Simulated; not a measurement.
# ZnCr2S4 (Kalininite): which magnetic order is lowest, part 2 of 2

Does ZnCr2S4 (Kalininite) prefer parallel or opposed moments?

Plane-wave spin-polarised DFT; first run at PBE with U = 3.5 eV on Cr d; each input names its own settings.

So far, largest site moment (μB): step 2 (run 1 (ferro ++++)) 2.91; step 3 (start 2: antiferro ++−−) 2.85.

**4. Start 3: ferri +++−**

Level of this step: PBE with U = 3.5 eV on Cr d; plane-wave spin-polarised DFT, collinear, default PAW files, self-consistent single point.

A self-consistent run from these starting moments shows which magnetic state they lead to.

To compare like with like, the orbital state of the lowest run so far is carried over.

input.yaml reads:

```yaml
crystal:
  lattice:
    - [0.0, 4.993, 4.993]
    - [4.993, 0.0, 4.993]
    - [4.993, 4.993, 0.0]
  atoms:
    - { symbol: Zn, position: [0.0, 0.0, 0.0] }
    - { symbol: Zn, position: [0.25, 0.25, 0.25] }
    - { symbol: Cr, position: [0.625, 0.625, 0.625], spin: 3.0 }
    - { symbol: Cr, position: [0.125, 0.625, 0.625], spin: 3.0 }
    - { symbol: Cr, position: [0.625, 0.625, 0.125], spin: 3.0 }
    - { symbol: Cr, position: [0.625, 0.125, 0.625], spin: -3.0 }
    - { symbol: S, position: [0.3842, 0.3842, 0.3842] }
    - { symbol: S, position: [0.4026, 0.8658, 0.8658] }
    - { symbol: S, position: [0.3842, 0.3842, 0.8474] }
    - { symbol: S, position: [0.8658, 0.4026, 0.8658] }
    - { symbol: S, position: [0.8474, 0.3842, 0.3842] }
    - { symbol: S, position: [0.8658, 0.8658, 0.8658] }
    - { symbol: S, position: [0.3842, 0.8474, 0.3842] }
    - { symbol: S, position: [0.8658, 0.8658, 0.4026] }
magnetization:
  spin_polarized: true
kpoints:
  mp_grid: { grid: [4, 4, 4] }
hamiltonian:
  xc: pbe
  hubbard:
    occupation_matrices:
      a2_more:
        matrix:
          - [0.5092, -0.0055, -0.0055, 0.0, -0.0109]
          - [-0.0055, 0.9867, -0.0009, -0.0095, 0.0009]
          - [-0.0055, -0.0009, 0.9867, 0.0095, 0.0009]
          - [0.0, -0.0095, 0.0095, 0.5092, 0.0]
          - [-0.0109, 0.0009, 0.0009, 0.0, 0.9867]
      a2_less:
        matrix:
          - [0.2622, -0.0001, -0.0001, 0.0, -0.0003]
          - [-0.0001, 0.0567, -0.001, -0.0003, 0.001]
          - [-0.0001, -0.001, 0.0567, 0.0003, 0.001]
          - [0.0, -0.0003, 0.0003, 0.2622, 0.0]
          - [-0.0003, 0.001, 0.001, 0.0, 0.0567]
      a3_more:
        matrix:
          - [0.5092, 0.0055, -0.0055, 0.0, 0.0109]
          - [0.0055, 0.9867, 0.0009, 0.0095, 0.0009]
          - [-0.0055, 0.0009, 0.9867, 0.0095, -0.0009]
          - [0.0, 0.0095, 0.0095, 0.5092, 0.0]
          - [0.0109, 0.0009, -0.0009, 0.0, 0.9867]
      a3_less:
        matrix:
          - [0.2622, 0.0001, -0.0001, 0.0, 0.0003]
          - [0.0001, 0.0567, 0.001, 0.0003, 0.001]
          - [-0.0001, 0.001, 0.0567, 0.0003, -0.001]
          - [0.0, 0.0003, 0.0003, 0.2622, 0.0]
          - [0.0003, 0.001, -0.001, 0.0, 0.0567]
      a4_more:
        matrix:
          - [0.5092, 0.0055, 0.0055, 0.0, -0.0109]
          - [0.0055, 0.9867, -0.0009, 0.0095, -0.0009]
          - [0.0055, -0.0009, 0.9867, -0.0095, -0.0009]
          - [0.0, 0.0095, -0.0095, 0.5092, 0.0]
          - [-0.0109, -0.0009, -0.0009, 0.0, 0.9867]
      a4_less:
        matrix:
          - [0.2622, 0.0001, 0.0001, 0.0, -0.0003]
          - [0.0001, 0.0567, -0.001, 0.0003, -0.001]
          - [0.0001, -0.001, 0.0567, -0.0003, -0.001]
          - [0.0, 0.0003, -0.0003, 0.2622, 0.0]
          - [-0.0003, -0.001, -0.001, 0.0, 0.0567]
      a5_more:
        matrix:
          - [0.5092, -0.0055, 0.0055, 0.0, 0.0109]
          - [-0.0055, 0.9867, 0.0009, -0.0095, -0.0009]
          - [0.0055, 0.0009, 0.9867, -0.0095, 0.0009]
          - [0.0, -0.0095, -0.0095, 0.5092, 0.0]
          - [0.0109, -0.0009, 0.0009, 0.0, 0.9867]
      a5_less:
        matrix:
          - [0.2622, -0.0001, 0.0001, 0.0, 0.0003]
          - [-0.0001, 0.0567, 0.001, -0.0003, -0.001]
          - [0.0001, 0.001, 0.0567, -0.0003, 0.001]
          - [0.0, -0.0003, -0.0003, 0.2622, 0.0]
          - [0.0003, -0.001, 0.001, 0.0, 0.0567]
    sites:
      - { site: 2, l: d, u_eff: 3.5, starting_ns: [{ spin: up, occupation_matrix: a2_more }, { spin: down, occupation_matrix: a2_less }] }
      - { site: 3, l: d, u_eff: 3.5, starting_ns: [{ spin: up, occupation_matrix: a3_more }, { spin: down, occupation_matrix: a3_less }] }
      - { site: 4, l: d, u_eff: 3.5, starting_ns: [{ spin: up, occupation_matrix: a4_more }, { spin: down, occupation_matrix: a4_less }] }
      - { site: 5, l: d, u_eff: 3.5, starting_ns: [{ spin: up, occupation_matrix: a5_less }, { spin: down, occupation_matrix: a5_more }] }
scf:
  occupations: { method: fermi_dirac, width: 0.1 }
  lower_state_search: "off"
checkpoint:
  write: ground.run
  compress: false
  write_wavefunctions: false
  write_every: 100000
```

The run is started by

```
> dft run input.yaml --threads 4 --pin off --max-ram 15360MiB --backend cpu --events-out ev --progress --plain --runs-dir out
```

Numbers of over 12 decimals in the logs are rounded to 6 here.

What it wrote:

```text
[...]
Crystal: 14 atoms, lattice volume = 248.951 Å³
Basis set: ecut = 420 eV, 4909 PW (Γ)
Bands: 84, of which v1, the nominal top of the filled ones, is band 64 counted from 1 (63 counted from 0)
Symmetry: 4 space group operations
k-points: 24 of 64
[...]
Starting moments: Σ|m| = 12 μB on 4 of 14 sites
[...]
Free energy (F): -27368.091079 eV
[...]
Internal energy: -27368.089611 eV  (E = F + TS)
E sigma→0 (E₀):  -27368.090345 eV
Entropy (-TS):   -0.001468 eV (-0.105 meV/atom)
Fermi energy:    8.680814 eV
[...]
--- Specified on-site occupations, and those of the state reported ---
  electrons in the specified blocks: 18.6920 specified, 18.6881 found
[...]
Occupation matrices written to <dir>
[key lines of the parts left out:]
SCF converged after 22 iterations
Magnetization: 5.9999 μB (67.0000 up, 61.0000 down)
```

Wall time 43 s (4 threads of Arm Neoverse V1, shared host); peak memory 1.4 GiB; 2.8 min of CPU time.

Site moment by atom:

| atom | site moment (μB) |
| --- | --- |
| Zn1 | 0.00 |
| Zn2 | 0.00 |
| Cr3 | 2.88 |
| Cr4 | 2.88 |
| Cr5 | 2.88 |
| Cr6 | -2.82 |
| S7 | -0.04 |
| S8 | -0.04 |
| S9 | -0.04 |
| S10 | -0.12 |
| S11 | -0.04 |
| S12 | -0.04 |
| S13 | -0.12 |
| S14 | -0.04 |

The run ends ferrimagnetic, with moments up to 2.88 μB, 8.38 meV an atom above the first run in free energy.

**5. Ranking**

Lowest of the starts tried; no proof of the ground state. Ranking, by row:

| typed order | final state | order kept | energy over the lowest (meV an atom) | energy (meV a magnetic atom) | largest moment (μB) | net moment (μB a cell) | atoms |
| --- | --- | --- | --- | --- | --- | --- | --- |
| ferro ++++ | ferromagnetic | yes | 0 | 0 | 2.913 | 12 | 14 |
| ferri +++- | ferrimagnetic | yes | 8.383 | 29.34 | 2.882 | 6 | 14 |
| antiferro ++-- | antiferromagnetic | yes | 11.15 | 39.04 | 2.851 | 0 | 14 |

**6. Against a Heisenberg model**

Couplings from a run on the lowest state (constrained moments), the nearest shells, then any above a tenth of the largest J:

| pair | distance (Å) | mean J (meV) | range within the shell (meV) |
| --- | --- | --- | --- |
| Cr–Cr | 3.53 | 5.11 | 0 |
| Cr–Cr | 6.12 | 0.00822 | 0 |
| Cr–Cr | 7.06 | -0.529 | 0.19 |
| Cr–Cr | 7.89 | 0.0788 | 0 |
| Cr–Cr | 9.34 | 0.00210 | 0 |
| Cr–Cr | 9.99 | 0.00983 | 0 |

With E = −Σ J e·e over ordered pairs, summed pair by pair out to 10.59 Å, the orders cost (meV a magnetic atom):

| typed order | self-consistent | from the couplings |
| --- | --- | --- |
| ferro ++++ | 0.0 | 0.0 |
| ferri +++- | 29.3 | 31.7 |
| antiferro ++-- | 39.0 | 42.3 |

**7. Outcome**

```yaml
lowest_state_found: ferromagnetic (typed ferro ++++)
largest_site_moment_in_that_state: 2.91 μB
net_moment_a_cell_in_that_state: 12 μB
next_state: ferrimagnetic, 29.3 meV a magnetic atom higher
```

**Reading.** Of the runs that finished, the ferromagnetic state from the start «ferro ++++» lies lowest, with moments up to 2.91 μB, 29 meV a magnetic atom below the next, a ferrimagnetic state. The moments on Cr change by no more than 4 % between the orders, so they keep their size. The couplings rank the orders as the self-consistent runs do; the largest miss is 3.25 meV, on an order at 39.0 meV.

**Limits.** Only 3 distinct collinear end states were compared; further patterns, canted and longer-period orders are not in the ranking. The cell is a database entry; whether it is the phase that this substance takes at low temperature was not checked, so the results belong to this structure alone.

[Logs and program files are shortened in this print: banners, set-up blocks, solver, clock and traceback lines can be left out without a mark of their own.]

[Logs are printed without paths, hosts, clocks, repeated set-up lines and the standing remarks that a program may print on its own settings, such as how far it seeks lower states.]

[Hosts, paths, dates, database ids (printed as entryN), source tags and the programs' standing remarks are cut or masked in the printed files.]

[Where a cell is said to come from a database of computed structures, the database is the Materials Project.]
